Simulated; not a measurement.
Computed results, one entry a study.

```
! title: Magnetic state of Fe3N from several starts
! method: PBEsol; plane-wave spin-polarised DFT, collinear, default PAW files, self-consistent single point (and 1 further level or step)
! program: unnamed code
! settings of one run: cutoff 420 eV, 10×10×8 k-mesh, Fermi-Dirac occupations, smearing width 0.05 eV, search for lower states off, start orbitals atoms, PAW set soft 2
! cost: 7 runs, 54 min in all on 4 threads of Arm Neoverse V2, shared host (the runs of this entry)
! notes: The run is spin-polarised, with a total moment of 12.56 μB a cell. Functional: PBEsol. The cell is a database entry; whether it is the phase that this substance takes at low temperature was not checked, so the results belong to this structure alone. The program’s own search for lower states was off in the run that this rests on.
! lowest state found: ferromagnetic (initial ferro ++++++)
! largest site moment in that state: 1.99 μB
! net moment a cell in that state: 12.6 μB
! next state: antiferromagnetic, 141 meV a magnetic atom higher
CELL_PARAMETERS angstrom
4.71600 0.00000 0.00000
-2.35800 4.08418 0.00000
0.00000 0.00000 4.39400
ATOMIC_POSITIONS crystal
Fe 0.00000 0.66655 0.00000
Fe 0.33345 0.33345 0.00000
Fe 0.66655 0.00000 0.00000
Fe 0.33345 0.00000 0.50000
Fe 0.66655 0.66655 0.50000
Fe 0.00000 0.33345 0.50000
N 0.33333 0.66667 0.25000
N 0.66667 0.33333 0.75000
```

[Logs and program files are shortened in this print: banners, set-up blocks, solver, clock and traceback lines can be left out without a mark of their own.]

[Logs are printed without paths, hosts, clocks, repeated set-up lines and the standing remarks that a program may print on its own settings, such as how far it seeks lower states.]

[Hosts, paths, dates, database ids (printed as entryN), source tags and the programs' standing remarks are cut or masked in the printed files.]

[Where a cell is said to come from a database of computed structures, the database is the Materials Project.]
